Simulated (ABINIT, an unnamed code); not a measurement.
# Quasiparticle gap of Rb3Sb (Fm-3m) in ABINIT, part 3 of 3

Wanted: ground state, empty states, screening and self-energy for Rb3Sb (Fm-3m).

ABINIT 10.8.3; LDA and many-body steps on it, plane waves. Known limits of the many-body steps: not at the basis limit; screening runs away on this mesh; no spin-orbit coupling; coarse k mesh.

So far. Step 3 (Bands along the symmetry lines): The gap is 0.274 eV, as in the run before at this level. Step 4 (Empty states on the mesh, 2×2×2 mesh, 337 bands): On this mesh the gap is 0.274 eV.

**5. Screening, 2×2×2 mesh, 307 bands, screening to 176.9 eV**

The RPA dielectric matrix is built and inverted for each q.

This step: RPA screening on LDA, plane waves, norm-conserving pseudopotentials.

Contents of run.abi:

```
acell 3*1.0 Angstrom
rprim 
  -0.000000000000 4.431586290100 4.431586290100
  4.431586290100 -0.000000000000 4.431586290100
  4.431586290100 4.431586290100 -0.000000000000
ntypat 2
znucl 37 51
natom 4
typat 1 1 1 2
xred 
  0.000000000000 -0.000000000000 0.000000000000
  0.750000000000 0.750000000000 0.750000000000
  0.250000000000 0.250000000000 0.250000000000
  0.500000000000 0.500000000000 0.500000000000
pp_dirpath "pseudos"
pseudos "Rb.upf, Sb.upf"
ecut 40
ngkpt 2 2 2
nshiftk 1
shiftk 0 0 0
kptopt 1
chksymbreak 0
istwfk *1
occopt 1
irdwfk 1
optdriver 3
nband 307
ecuteps 6.5
inclvkb 2
awtr 1
symchi 1
indata_prefix "in"
outdata_prefix "out"
tmpdata_prefix "tmp"
```

Command:

```
> OMP_NUM_THREADS=1 mpirun -n 4 abinit run.abi > log
```

Numbers of over 12 decimals in the logs are rounded to 6 here.

The log of the run:

```text
.Version 10.8.3 of ABINIT. v10.8.2 released Aug 2026.

 Symmetries : space group Fm -3 m (#225); Bravais cF (face-center cubic)
[... echo of the input left out ...]
== DATASET  1 ==================================================================
-   mpi_nproc: 4, omp_nthreads: 1 (-1 if OMP is not activated)

--- !DatasetInfo
iteration_state: {dtset: 1, }
dimensions: {natom: 4, nkpt: 3, mband: 307, nsppol: 1, nspinor: 1, nspden: 1, mpw: 14211, }
cutoff_energies: {ecut:  40.0, pawecutdg:  -1.0, }
electrons: {nelect:   5.00000000E+01, charge:   0.00000000E+00, occopt:   1.00000000E+00, tsmear:   1.00000000E-02, }

 SCREENING: Calculation of the susceptibility and dielectric matrices

 Based on a program developped by R.W. Godby, V. Olevano, G. Onida, and L. Reining.
 Incorporated in ABINIT by V. Olevano, G.-M. Rignanese, and M. Torrent.
.Using double precision arithmetic ; gwpc =  8

[... cell and pseudopotentials left out ...]
--------------------------------------------------------------------------------

 ==== K-mesh for the wavefunctions ====
 Number of points in the irreducible wedge :     3
[... list of points left out ...]
 Together with 48 symmetry operations and time-reversal symmetry
 yields     8 points in the full Brillouin Zone.

 ==== Q-mesh for the screening function ====
 Number of points in the irreducible wedge :     3
[... list of points left out ...]
 Together with 48 symmetry operations and time-reversal symmetry
 yields     8 points in the full Brillouin Zone.

 setmesh: FFT mesh size selected  =    48x   48x   48
          total number of points  =       110592

 vcoul_init : cutoff-mode = AUXILIARY_FUNCTION
 q-points for optical limit:   1
     1)      0.000010    0.000020    0.000030

- screening: taking advantage of time-reversal symmetry
- Maximum band index for partially occupied states nbvw = 25
- Remaining bands to be divided among processors   nbcw = 282
- Number of bands treated by each node ~70

 Number of electrons calculated from density =   50.0000; Expected =   50.0000
 average of density, n =  0.042566
 r_s =    1.7767
 omega_plasma =   19.9016 [eV]

 calculating chi0 at frequencies [eV] :
  1    0.000000E+00    0.000000E+00
  2    0.000000E+00    1.990162E+01

--------------------------------------------------------------------------------
  q-point number  1        q = ( 0.000000, 0.000000, 0.000000) [r.l.u.]
--------------------------------------------------------------------------------
[... chi0 elements left out ...]
 For q-point:  0.000010 0.000020 0.000030
  dielectric constant = 114.8178
  dielectric constant without local fields = 135.9034

  Average fulfillment of the sum rule on Im[epsilon] for q-point    1 :     75.13  [%]
[... wings left out ...]
  q-point number  2        q = ( 0.500000, 0.000000, 0.000000) [r.l.u.]
--------------------------------------------------------------------------------
[... chi0 elements left out ...]
  Average fulfillment of the sum rule on Im[epsilon] for q-point    2 :     78.51  [%]

 [... 1 further q-points ...]
```

This step gave:

```yaml
eps_infinity_with_local_fields_on_this_mesh_along_the_program_s_q_direction: 114.8
the_same_without_local_fields: 135.9
plasma_frequency: 19.90 eV
plane_waves_in_the_screening_matrix: 941
```

Local fields lower ε∞ by 16 %. The value itself is an artefact of the mesh, where one narrow direct gap carries too much weight.

**6. Self-energy, 2×2×2 mesh, 307 bands, screening to 176.9 eV**

The self-energy is evaluated for the states that the input lists, and the levels follow from it, in one-shot runs by the linearised quasiparticle equation.

This step: G0W0 on LDA, plane waves, norm-conserving pseudopotentials.

run.abi, as its differences from that of step 5:

```diff
@@ -25,8 +25,17 @@
 irdwfk 1
-optdriver 3
+optdriver 4
 nband 307
+gwcalctyp 0
+ecutsigx 40
+symsigma 1
+nkptgw 2
+kptgw 
+  0.5000000000 0.5000000000 0.0000000000
+  0.0000000000 0.0000000000 0.0000000000
+bdgw 
+  24 27
+  23 28
 ecuteps 6.5
-inclvkb 2
-awtr 1
-symchi 1
+irdscr 1
+ppmodel 1
 indata_prefix "in"
```

The log of the run:

```text
.Version 10.8.3 of ABINIT. v10.8.2 released Aug 2026.

 Symmetries : space group Fm -3 m (#225); Bravais cF (face-center cubic)
[... echo of the input left out ...]
== DATASET  1 ==================================================================
-   mpi_nproc: 4, omp_nthreads: 1 (-1 if OMP is not activated)

--- !DatasetInfo
iteration_state: {dtset: 1, }
dimensions: {natom: 4, nkpt: 3, mband: 307, nsppol: 1, nspinor: 1, nspden: 1, mpw: 14211, }
cutoff_energies: {ecut:  40.0, pawecutdg:  -1.0, }
electrons: {nelect:   5.00000000E+01, charge:   0.00000000E+00, occopt:   1.00000000E+00, tsmear:   1.00000000E-02, }

 SIGMA: Calculation of the GW corrections

 Based on a program developped by R.W. Godby, V. Olevano, G. Onida, and L. Reining.
 Incorporated in ABINIT by V. Olevano, G.-M. Rignanese, and M. Torrent.
.Using double precision arithmetic ; gwpc =  8

[... cell and pseudopotentials left out ...]
--------------------------------------------------------------------------------

 ==== K-mesh for the wavefunctions ====
 Number of points in the irreducible wedge :     3
[... list of points left out ...]
 Together with 48 symmetry operations and time-reversal symmetry
 yields     8 points in the full Brillouin Zone.

 ==== Q-mesh for screening function ====
 Number of points in the irreducible wedge :     3
[... list of points left out ...]
 Together with 48 symmetry operations and time-reversal symmetry
 yields     8 points in the full Brillouin Zone.

 vcoul_init : cutoff-mode = AUXILIARY_FUNCTION
 q-points for optical limit:   1
     1)      0.000010    0.000020    0.000030
 setmesh: FFT mesh size selected  =    72x   72x   72
          total number of points  =       373248

 Number of electrons calculated from density =   50.0000; Expected =   50.0000
 average of density, n =  0.042566
 r_s =    1.7767
 omega_plasma =   19.9016 [eV]

 === KS Band Gaps ===
  >>>> For spin  1
   Minimum direct gap =   0.4401 [eV], located at k-point      :   0.0000  0.0000  0.0000
   Fundamental gap    =   0.2743 [eV], Top of valence bands at :   0.5000  0.5000  0.0000
                                       Bottom of conduction at :   0.0000  0.0000  0.0000
 SIGMA fundamental parameters:
 PLASMON POLE MODEL  1
 number of plane-waves for SigmaX                14211
 number of plane-waves for SigmaC and W            941
 number of plane-waves for wavefunctions         14211
 number of bands                                   307
 number of independent spin polarizations            1
 number of spinorial components                      1
 number of k-points in IBZ                           3
 number of q-points in IBZ                           3
 number of symmetry operations                      48
 number of k-points in BZ                            8
 number of q-points in BZ                            8
 number of frequencies for dSigma/dE                 9
 frequency step for dSigma/dE [eV]                0.25
 number of omega for Sigma on real axis              0
 max omega for Sigma on real axis  [eV]           0.00
 zcut for avoiding poles [eV]                     0.10

 EPSILON^-1 parameters (SCR file):
 dimension of the eps^-1 matrix on file            941
 dimension of the eps^-1 matrix used               941
 number of plane-waves for wavefunctions         14211
 number of bands                                   307
 number of q-points in IBZ                           3
 number of frequencies                               2
 number of real frequencies                          1
 number of imag frequencies                          1

 matrix elements of self-energy operator (all in [eV])

 Perturbative Calculation

--- !SelfEnergy_ee
iteration_state: {dtset: 1, }
kpoint     : [   0.500,    0.500,    0.000, ]
spin       : 1
KS_gap     :    1.338
QP_gap     :    1.943
Delta_QP_KS:    0.604
data: !SigmaeeData |
     Band     E0 <VxcDFT>   SigX SigC(E0)      Z dSigC/dE  Sig(E)    E-E0       E
       24   2.139 -10.399 -11.729   1.089   0.766  -0.305 -10.584  -0.185   1.954
       25   2.139 -10.399 -11.729   1.089   0.766  -0.305 -10.584  -0.185   1.954
       26   3.477  -7.506  -3.439  -3.536   0.791  -0.264  -7.086   0.420   3.897
       27   3.736  -7.428  -3.218  -3.622   0.794  -0.259  -6.960   0.468   4.204

--- !SelfEnergy_ee
iteration_state: {dtset: 1, }
kpoint     : [   0.000,    0.000,    0.000, ]
spin       : 1
KS_gap     :    0.440
QP_gap     :    1.107
Delta_QP_KS:    0.667
data: !SigmaeeData |
     Band     E0 <VxcDFT>   SigX SigC(E0)      Z dSigC/dE  Sig(E)    E-E0       E
       23   1.973 -10.096 -11.368   1.061   0.768  -0.303 -10.258  -0.162   1.811
       24   1.973 -10.096 -11.368   1.061   0.768  -0.303 -10.258  -0.162   1.811
       25   1.973 -10.096 -11.368   1.061   0.768  -0.303 -10.258  -0.162   1.811
       26   2.413  -8.104  -4.066  -3.401   0.793  -0.261  -7.599   0.505   2.918
       27   4.308  -7.531  -3.343  -3.567   0.795  -0.257  -7.037   0.494   4.802
       28   4.308  -7.531  -3.343  -3.567   0.795  -0.257  -7.037   0.494   4.802

== END DATASET(S) ==============================================================
================================================================================

 -outvars: echo values of variables after computation  --------
           etotal      0.0000000000E+00
            nband         307
             nkpt           3
          spgroup         225
 [... the other variables as echoed above ...]

 Calculation completed.
```

Numbers from this step:

- G0W0 gap on the points computed: 0.9640 eV
- starting gap on the mesh: 0.2743 eV
- k of the valence top: 0.5, 0.5, 0
- k of the conduction bottom: 0, 0, 0
- Z at the valence top: 0.766
- Z at the conduction bottom: 0.793
- least direct G0W0 gap on the computed points: 1.107 eV

The gap on the mesh goes from 0.27 eV to 0.96 eV, a correction of +0.69 eV.

Limits: finite bands, cutoff and mesh; model gap, bands may invert with spin-orbit coupling; no spin-orbit coupling; coarse k mesh. v1 is the top filled band, c1 the lowest empty one. Levels before and after the correction, in eV, zero at the valence-band top of each column:

```csv
,conduction bottom,valence top
Kohn-Sham,0.27,0.00
G0W0,0.96,0.00
```

```csv
,level,energy (eV)
Kohn-Sham,(0.5 0.5 0) v2-v1,0.000
Kohn-Sham,(0.5 0.5 0) c1,1.338
Kohn-Sham,(0.5 0.5 0) c2,1.598
Kohn-Sham,Γ v3-v1,-0.166
Kohn-Sham,Γ c1,0.274
Kohn-Sham,Γ c2-c3,2.170
G0W0,(0.5 0.5 0) v2-v1,0.000
G0W0,(0.5 0.5 0) c1,1.943
G0W0,(0.5 0.5 0) c2,2.250
G0W0,Γ v3-v1,-0.143
G0W0,Γ c1,0.964
G0W0,Γ c2-c3,2.848
```

**8. Results**

```json
{"LDA gap": "0.27 eV, indirect", "G0W0 gap on the mesh": "0.96 eV", "GW settings": "2×2×2 mesh, 307 bands, screening to 176.9 eV, Godby-Needs plasmon pole", "known limits": "not at the basis limit; screening runs away on this mesh; no spin-orbit coupling; coarse k mesh"}
```

In words: G0W0 moves the gap on the mesh from 0.27 eV to 0.96 eV (+0.69 eV), with Z of 0.77 and 0.79 at the edges. Local fields lower the RPA ε∞ on this mesh from 135.90 to 114.82; a Γ-centred mesh this coarse tends to raise both, most where the direct gap is narrow, while a short band sum lowers them. Only 2 of the mesh's irreducible points were corrected, so a valley elsewhere could overtake. The dearest step here is «empty states on the mesh». Bands and cutoff are finite, so the gap is not at the basis limit. The miss can reach some tenths of an eV and take either sign; the mesh is an error of its own. In the G0W0 run levels were corrected at 2 k points alone, so a gap called «on the mesh» is the least over those, and an edge elsewhere would be missed. The 2×2×2 mesh is coarse for this cell, which bears on the long-range parts of exchange and screening. On this mesh the RPA ε∞ passes 90, more than nearly any semiconductor shows; a coarse mesh does this where one point with a narrow direct gap carries much weight. The screening is then too strong, and the G0W0 gap should not be taken as the material's. The many-body steps are scalar-relativistic: spin-orbit coupling is not in them.

[Paths, hosts, dates, memory and timing lines, banners, echoed tables and standing remarks are left out of the program output.]

[Logs are printed without paths, hosts, clocks, repeated set-up lines and the standing remarks that a program may print on its own settings, such as how far it seeks lower states.]

[Runs of the session that timed out or met a known fault of the program may be left out.]

[Hosts, paths, dates, database ids (printed as entryN), source tags and the programs' standing remarks are cut or masked in the printed files.]

[G0W0 gaps are taken among the corrected bands and points alone; a level outside them can change the order at an edge.]

[Where the unnamed code stands beside ABINIT at settings called matched, ABINIT's density can come from a denser mesh and the files from another edition; pairs whose starting gaps differed by over 0.03 eV were left out, so agreement reads better than it is.]
